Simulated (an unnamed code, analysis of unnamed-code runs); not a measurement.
# Charge state 0 of V_Br (site 2) in Li6MgBr8 (Fm-3m), part 2 of 2

One charge state (0) of a vacancy in Li6MgBr8 (Fm-3m), run in a cell of 120 host atoms with 1 Br taken out.

unnamed code; plane-wave PAW DFT, PBEsol; relaxation and single points of a defect supercell.

So far: The starting structure; Relaxation, PBEsol.

## (3) Single point on the relaxed structure

Level of this step: plane-wave PAW DFT, PBEsol; single point of a neutral defect supercell on the structure relaxed with PBEsol (unnamed code).

This run also reports how far each state near the gap is spread, and the spin density at the nuclei.

q0_M1.point/input.yaml

```yaml
crystal:
  checkpoint: "../q0_M1.relax_smeared.run"
  host: checkpoint
basis:
  ecutwfc: 420
  xc_grid: 2
hamiltonian:
  xc: pbesol
kpoints:
  mp_grid: { grid: [1, 1, 1] }
magnetization:
  spin_polarized: true
  initial_magnetization: 1
  spin_locking: { lock_magnetization: hard }
scf:
  occupations: { method: fermi_dirac, width: 0.01 }
  max_iter: 60
output:
  forces: true
  eigenvalues: true
  charged_corrections:
    epsilon: 3.52
    static_epsilon: 11.03
    defect_position: [0.375, 0.375, 0.375]
  eigenstates: { localisation: true }
  populations: true
  efg: {}
  band_densities: [{ bands: [v1, v1] }, { bands: [c1, c1] }]
  write_density: true
  write_potential: true
  volumetric_format: npy
checkpoint:
  read: "../q0_M1.relax_smeared.run"
  write: "../q0_M1.point.run"
  compress: false
  write_wavefunctions: false
  write_every: 100000
```

Command:

```bash
> dft run input.yaml --threads 4 --pin off --max-ram 7536MiB --backend cpu --events-out ev --progress --plain --runs-dir out
```

Numbers of over 12 decimals in the logs are rounded to 6 here.

Log:

```text
[...]
crystal.checkpoint: the structure is that of <dir>, a `relax` run, at its step 5: its result, under pbesol at a charge of 0 e; 119 atoms read, 0 with a starting moment; crystal.structure_sha256 for this input is
[...]
Crystal: 119 atoms, lattice volume = 2552.563 Å³
Basis set: ecut = 420 eV, 49805 PW (Γ), exchange–correlation on 216×216×216 points (8 copies of the dense FFT grid, shifted against one another)
Bands: 452, of which v1, the nominal top of the filled ones, is band 333 counted from 1 (332 counted from 0)
Symmetry: 1 space group operations
[...]
k-points: 1
[...]
Starting moments: Σ|m| = 1 μB on 119 of 119 sites; this step starts from the density that it was given
[...]
SCF iter   1: F=—  HF=-197619.257014 eV  |F-HF|=—  |Δ(HF+E_count)|=         —  Δρ=8.81e-7 (↑8.22e-7 ↓8.81e-7)  dr2=6.58e-8  dr2_m=4.37e-10  M=1.000 μB ∫|m|=1.035 μB  β_m=0.30  ethr=3.13e-11  ⟨swp⟩=4.0  Hψ=2149  notcnv=0
[...]
SCF iter   2: F=-197619.257014 eV  HF=-197619.257014 eV  |F-HF|=3.08e-8  |Δ(HF+E_count)|=   2.21e-8  Δρ=6.66e-7 (↑6.24e-7 ↓6.66e-7)  dr2=3.97e-8  dr2_m=2.39e-10  M=1.000 μB ∫|m|=1.035 μB  ethr=9.90e-12  ⟨swp⟩=6.5  Hψ=3906  notcnv=0
SCF 1 converged in 2 iterations: F = -197619.257014 eV  dr2 = 3.97e-8
[...]
SCF converged after 2 iterations
Magnetization: 1.0000 μB (333.0000 up, 332.0000 down)
Absolute magnetization: 1.0359 μB (∫|ρ↑−ρ↓|, with the PAW one-centre terms)
[...]
Per-site moments (μB) at R_I (Å): [(9.221975372159223e-5, 1.118592), (9.234351418830887e-5, 1.118738), (9.206902853834701e-5, 1.118431), [... 116 left out ...]
Free energy (F): -197619.257014 eV
[...]
Internal energy: -197619.257014 eV  (E = F + TS)
E sigma→0 (E₀):  -197619.257014 eV
Fermi energy:    6.239965 (↑ 6.400207, ↓ 4.499525) eV
[...]
--- Forces (eV/Å), atoms counted from 1 ---
  atom   1  Li     0.00060720     0.00002899    -0.00074053
  atom   2  Li     0.00023413    -0.00010758    -0.00030018
  [... 17 atoms left out ...]
  atom  20  Li     0.00037525     0.00023134    -0.00062584
  [... 3 atoms left out ...]
  atom  24  Br    -0.00017721    -0.00040352     0.00010238
  [... 2 atoms left out ...]
  atom  27  Br     0.00008404     0.00014093     0.00059404
  [... 5 atoms left out ...]
  atom  33  Li     0.00011871     0.00049473     0.00006953
  [... 9 atoms left out ...]
  atom  43  Br    -0.00012605    -0.00034077    -0.00047380
  atom  44  Br     0.00053081     0.00086279     0.00028227
  [... 1 atom left out ...]
  atom  46  Li     0.00015171    -0.00070225     0.00052238
  [... 15 atoms left out ...]
  atom  62  Li     0.00027663    -0.00001487     0.00051776
  [... 12 atoms left out ...]
  atom  75  Li     0.00026150    -0.00152074    -0.00037715
  [... 18 atoms left out ...]
  atom  94  Li     0.00052468     0.00026363    -0.00208314
  [... 25 atoms left out ...]
  max |Σ_I F_I| component: 8.32e-5 eV/Å
--- PAW observables at the nuclei: V_zz in 10²¹ V/m², potentials from the cell's mean, atoms counted from 1 ---
  [... 38 lines on atoms farther from the defect left out ...]
  atom  20  Li V_zz =    +0.018947   η = 0.0940   by run symmetry: allowed
            electrostatic potential = -165.754145 V   contact ρ = 92.816485 e/Å³   contact ρ_s (e/Å³): all electrons +0.063051, valence +0.059905
  [... 6 lines on atoms farther from the defect left out ...]
  atom  24  Br V_zz =    -1.502185   η = 0.7339   by run symmetry: allowed
[...]
atom  27  Br V_zz =    -1.490396   η = 0.7343   by run symmetry: allowed
[...]
atom  33  Li V_zz =    +0.018934   η = 0.0894   by run symmetry: allowed
[...]
atom  43  Br V_zz =    -1.495053   η = 0.7390   by run symmetry: allowed
[...]
atom  44  Br V_zz =    -1.476879   η = 0.7392   by run symmetry: allowed
[...]
atom  46  Li V_zz =    +0.019200   η = 0.0936   by run symmetry: allowed
[...]
atom  62  Li V_zz =    +0.018948   η = 0.0905   by run symmetry: allowed
[...]
atom  75  Li V_zz =    +0.018908   η = 0.0931   by run symmetry: allowed
[...]
atom  94  Li V_zz =    +0.019035   η = 0.0906   by run symmetry: allowed
[...]
--- Band table (eV) ---
[...]
--- Löwdin populations: 119 sites ---
  site symbol       q [e]    m [muB]
     0     Li      2.3940     0.0006
     1     Li      2.3940     0.0006
  [... 17 atoms left out ...]
    19     Li      2.4347     0.0845
  [... 3 atoms left out ...]
    23     Br      7.5619     0.0104
  [... 2 atoms left out ...]
    26     Br      7.5619     0.0103
  [... 5 atoms left out ...]
    32     Li      2.4344     0.0841
  [... 9 atoms left out ...]
    42     Br      7.5619     0.0104
    43     Br      7.5619     0.0103
  [... 1 atom left out ...]
    45     Li      2.4345     0.0842
  [... 15 atoms left out ...]
    61     Li      2.4345     0.0841
  [... 12 atoms left out ...]
    74     Li      2.4342     0.0837
  [... 18 atoms left out ...]
    93     Li      2.4341     0.0834
  [... 25 atoms left out ...]
  spilling = 0.007611 (of n_electrons = 665.000000)
--- Band densities, each state counted as filled ---
  window                                       electrons  max residual (eV)  cut levels
  bands: [v1, v1]                    1.000000 + 1.000000             7.9e-5           0
  bands: [c1, c1]                    1.000000 + 1.000000             5.0e-5           0
```

The job ended after 46 s (4 threads of Intel Xeon Platinum 8488C (Sapphire Rapids), shared host; peak memory 5.6 GiB).

From eigenstates.tsv, first k-point; energies on the run's zero. The participation number counts the atoms that a state is spread over, of 119; bands count from 0.

```csv
spin,band,energy (eV),occupation,participation,largest share on,share
down,326,2.164,1.00,57.2,Br22,0.03
down,327,2.166,1.00,57.3,Br37,0.04
down,328,2.166,1.00,57.3,Br52,0.05
down,329,2.284,1.00,69.3,Br102,0.02
down,330,2.284,1.00,69.3,Br99,0.02
down,331,2.284,1.00,68.9,Br117,0.02
down,332,6.704,0.00,23.7,Li20,0.08
down,333,7.110,0.00,62.1,Li20,0.03
down,334,7.804,0.00,102.3,Br112,0.02
down,335,7.954,0.00,81.0,Br113,0.04
down,336,7.984,0.00,108.4,Li5,0.02
up,327,2.165,1.00,57.4,Br37,0.04
up,328,2.165,1.00,57.5,Br52,0.05
up,329,2.283,1.00,68.9,Br102,0.02
up,330,2.283,1.00,68.9,Br99,0.02
up,331,2.283,1.00,68.5,Br54,0.02
up,332,5.776,1.00,11.2,Li20,0.12
up,333,7.025,0.00,68.2,Mg51,0.03
up,334,7.802,0.00,102.6,Br112,0.02
up,335,7.922,0.00,83.8,Br113,0.04
up,336,7.975,0.00,113.5,Li1,0.01
up,337,7.975,0.00,114.6,Li5,0.01
```

Under PBEsol at the zone centre alone, the highest filled state is spin up, spread over 11 of 119 atoms, and the lowest empty one, 0.93 eV above it, is spin down, spread over 24 of 119 atoms.

Valence electrons by atom (Löwdin), nearest atoms first, with the excess over far atoms of the same element, which can also hold differences between inequivalent host sites (the log counts sites from 0):

```csv
atom,distance from the centre (Å),electrons,excess
Li46,2.68,2.435,0.041
Li20,2.68,2.435,0.041
Li33,2.69,2.434,0.040
Li75,2.69,2.434,0.040
Li62,2.69,2.434,0.041
Li94,2.69,2.434,0.040
Br24,3.80,7.562,0.004
Br43,3.81,7.562,0.004
```

The atoms' spheres hold 0.22 of the 1 μB, none over 0.03 μB.

Isotropic hyperfine couplings from the contact spin densities (Fermi contact term with core polarisation, no dipolar part), the largest:

```csv
atom,isotope,distance from the centre (Å),contact spin density (e/Å³),A (MHz)
Br26,79Br,3.81,0.502,83.6
Br14,79Br,3.81,0.502,83.6
Br10,79Br,3.81,0.502,83.6
Br24,79Br,3.80,0.502,83.6
Br43,79Br,3.81,0.502,83.6
Br12,79Br,3.82,0.502,83.5
Br27,79Br,3.81,0.501,83.4
Br73,79Br,3.82,0.501,83.4
Br70,79Br,3.81,0.500,83.3
Br69,79Br,3.82,0.500,83.3
```

Spin density in the ac plane at fractional y = 0.375, through the centre, with atoms of Br within 0.45 Å of it.

Ten even steps from '0' (-0.03 × 1e-2 e/Å³) to '9' (3.14 × 1e-2 e/Å³), each cell a mean:
```
0000000000000000000000000000000000000000000
0000000000000000000000000000000000000000000
0000000000000000000000000000000000000000000
0000000000000000000000000000000000000000000
0000000000000000000000000000000000000000000
0000000000000000000000000000000000000000000
0000000000000000000000000000000000000000000
0000000000000000000000000000000000000000000
0000000000000000000000000000000000000000000
0000000000000000000000000000000000000000000
0000000000011100000000000000000000000000000
0000000001223332210000000000000000000000000
0000000012345666543100000000000000000000000
0000000002357888876421000000000000000000000
0000000001246899998753100000000000000000000
0000000000124689999864210000000000000000000
0000000000012357788765310000000000000000000
0000000000000123455554210000000000000000000
0000000000000000122222100000000000000000000
0000000000000000000000000000000000000000000
0000000000000000000000000000000000000000000
0000000000000000000000000000000000000000000
0000000000000000000000000000000000000000000
0000000000000000000000000000000000000000000
```
Columns run along a (15.3 Å), rows up along c (15.3 Å). Atoms in or near the plane, at fractional coordinates: Br at (0.12, 0.12), Br at (0.12, 0.38), Br at (0.38, 0.12), Br at (0.38, 0.87), Br at (0.12, 0.62), Br at (0.12, 0.88), Br at (0.38, 0.62), Br at (0.88, 0.37), Br at (0.62, 0.12), Br at (0.62, 0.38), Br at (0.88, 0.12), Br at (0.88, 0.87), Br at (0.62, 0.62), Br at (0.62, 0.88) and more.

Electrostatic potential energy in the ac plane at fractional y = 0.375, through the centre, with atoms of Br within 0.45 Å of it. With pseudopotentials it is smooth inside the atoms' cores, unlike the true potential.

Values in eV, 13 rows by 16 columns, each cell a mean:
```
  6  -8   2   7   6  -5   4   7   5  -9   2   7   6  -5   3   7
  6 -41 -51   4   6 -41 -51   3   6 -41 -52   4   6 -41 -51   4
  8   5  -8   5   8   4 -12   4   8   5  -8   5   8   4 -12   4
  7   5   8   9   8   5   7   8   7   4   8   9   8   4   7   8
  5 -41 -34   6   6 -39 -37   5   5 -43 -33   7   6 -38 -39   5
  7  -6 -32   2   8  -4 -32   0   6  -6 -31   3   8  -3 -31   0
  7   6   7   7   8   8   7   7   7   6   7   7   7   7   7   7
  5 -35 -23   7   8   9   9   8   4 -37 -21   7   5 -33 -21   7
  7 -14 -42   1   8   9   9   9   7 -16 -42   3   7 -16 -45   1
  8   8   7   8   8   8   8   8   8   8   7   8   8   7   6   7
  5 -18  -4   9   7 -18  -7   7   5 -20  -4   9   7 -17  -6   7
  6 -33 -54   3   7 -27 -57   0   6 -33 -53   3   7 -27 -58   0
  7   6   0   6   8   7   2   5   7   6   1   6   8   7   1   5
```
Columns run along a (15.3 Å; values clipped at the 3rd and 97th percentile), rows up along c (15.3 Å). Atoms in or near the plane, at fractional coordinates: Br at (0.12, 0.12), Br at (0.12, 0.38), Br at (0.38, 0.12), Br at (0.38, 0.87), Br at (0.12, 0.62), Br at (0.12, 0.88), Br at (0.38, 0.62), Br at (0.88, 0.37), Br at (0.62, 0.12), Br at (0.62, 0.38), Br at (0.88, 0.12), Br at (0.88, 0.87), Br at (0.62, 0.62), Br at (0.62, 0.88) and more.

Valence density in the ac plane at fractional y = 0.375, through the centre, with atoms of Br within 0.45 Å of it. It is the smooth field of the valence electrons, not physical close to the nuclei.

Values in units of 1e-1 e/Å³, 13 rows by 16 columns, each cell a mean:
```
2.0 5.8 2.8 0.5 1.7 5.2 2.5 0.5 2.1 5.9 2.8 0.5 1.8 5.2 2.5 0.5
1.8 8.3 8.2 2.8 1.7 8.5 8.0 2.8 1.8 8.3 8.3 2.7 1.8 8.4 8.0 2.8
0.5 2.0 5.5 2.5 0.5 2.2 6.1 2.9 0.5 2.0 5.5 2.5 0.5 2.3 6.1 2.9
1.2 2.5 1.0 0.3 1.0 2.5 1.2 0.5 1.3 2.5 0.9 0.3 1.0 2.6 1.3 0.5
2.3 9.0 7.0 1.6 1.7 9.0 7.1 2.1 2.5 9.0 7.1 1.4 1.7 8.9 7.2 2.2
0.9 4.5 8.1 3.7 0.6 4.1 8.0 4.3 0.9 4.6 8.1 3.4 0.6 3.9 7.9 4.4
1.1 1.7 1.2 0.8 0.3 0.3 0.8 0.9 1.1 1.7 1.2 0.8 0.9 1.4 1.1 0.9
2.3 8.8 6.4 1.2 0.3 0.3 0.3 0.3 2.6 8.8 6.2 1.1 2.3 8.6 6.2 1.1
0.8 5.5 8.6 3.9 0.4 0.3 0.3 0.3 0.8 5.8 8.7 3.4 0.9 5.8 8.7 3.9
0.6 0.7 1.3 1.0 0.5 0.6 0.4 0.3 0.5 0.8 1.4 0.9 0.5 0.8 1.7 1.3
2.3 7.2 4.0 0.5 1.7 7.3 4.8 0.8 2.4 7.4 4.1 0.5 1.7 7.1 4.6 0.8
1.6 7.5 8.7 3.2 1.0 7.1 8.4 4.1 1.6 7.4 8.8 3.0 1.0 7.2 8.4 4.1
0.7 1.4 3.8 2.0 0.5 1.0 3.4 2.3 0.7 1.4 3.6 1.9 0.5 1.1 3.6 2.4
```
Columns run along a (15.3 Å), rows up along c (15.3 Å). Atoms in or near the plane, at fractional coordinates: Br at (0.12, 0.12), Br at (0.12, 0.38), Br at (0.38, 0.12), Br at (0.38, 0.87), Br at (0.12, 0.62), Br at (0.12, 0.88), Br at (0.38, 0.62), Br at (0.88, 0.37), Br at (0.62, 0.12), Br at (0.62, 0.38), Br at (0.88, 0.12), Br at (0.88, 0.87), Br at (0.62, 0.62), Br at (0.62, 0.88) and more.

From the caveats of place-levels on the PBEsol run of this state at the zone centre alone, each cut to its opening words:

- charge 0 (1 μB): its only k-point is the zone centre, where a defect's energies can be off by tenths of an eV or more
- charge 0 (1 μB): flagged: stability check not made

## (4) Results

| Item | Value |
| --- | --- |
| charge | 0 |
| total moment | 1.00 μB, locked in the input |
| energy gained in the first finished relaxation of this state as set up | 0.93 eV, from the randomly displaced start |
| largest displacement from the ideal sites | 0.03 Å |
| atoms nearest to the centre | Li 2.68, Li 2.68, Li 2.69, Li 2.69, Li 2.69, Li 2.69 Å |
| highest filled state at the first k-point | spin up, spread over 11 of 119 atoms |
| lowest empty state at the first k-point | 0.93 eV above it, spin down, spread over 24 of 119 atoms |
| largest contact hyperfine coupling | 84 MHz (79Br, Br26) |

At charge 0 the cell relaxes by 0.93 eV from its start (a figure that depends in part on that start) in its first finished relaxation; after the last one (PBEsol) atoms stand up to 0.03 Å from the ideal sites; at the first k-point the highest filled state is spread over 11 of 119 atoms and the lowest empty one lies 0.93 eV above it. place-levels (PBEsol) holds charge 0 at 1 μB, and puts (+1/0) at 3.79 eV above the valence top, with a gap of 4.69 eV. The energy fell by 0.931 eV from the randomly displaced start; against the sites as typed, Li20 ends farthest off, by 0.03 Å, once the mean shift is taken out. What this leaves open: PBEsol makes the gap too small and tends to spread out bound carriers.

[Logs are printed without paths, hosts, clocks, repeated set-up lines and the standing remarks that a program may print on its own settings, such as how far it seeks lower states.]

[Hosts, paths, dates, database ids (printed as entryN), source tags and the programs' standing remarks are cut or masked in the printed files.]

[A defect's name tells the site on which it was built; relaxed atoms can leave that site.]

[For some hosts the program warned that the k-mesh of the response run may be too coarse for force constants and the static dielectric constant; such warnings are not shown here.]
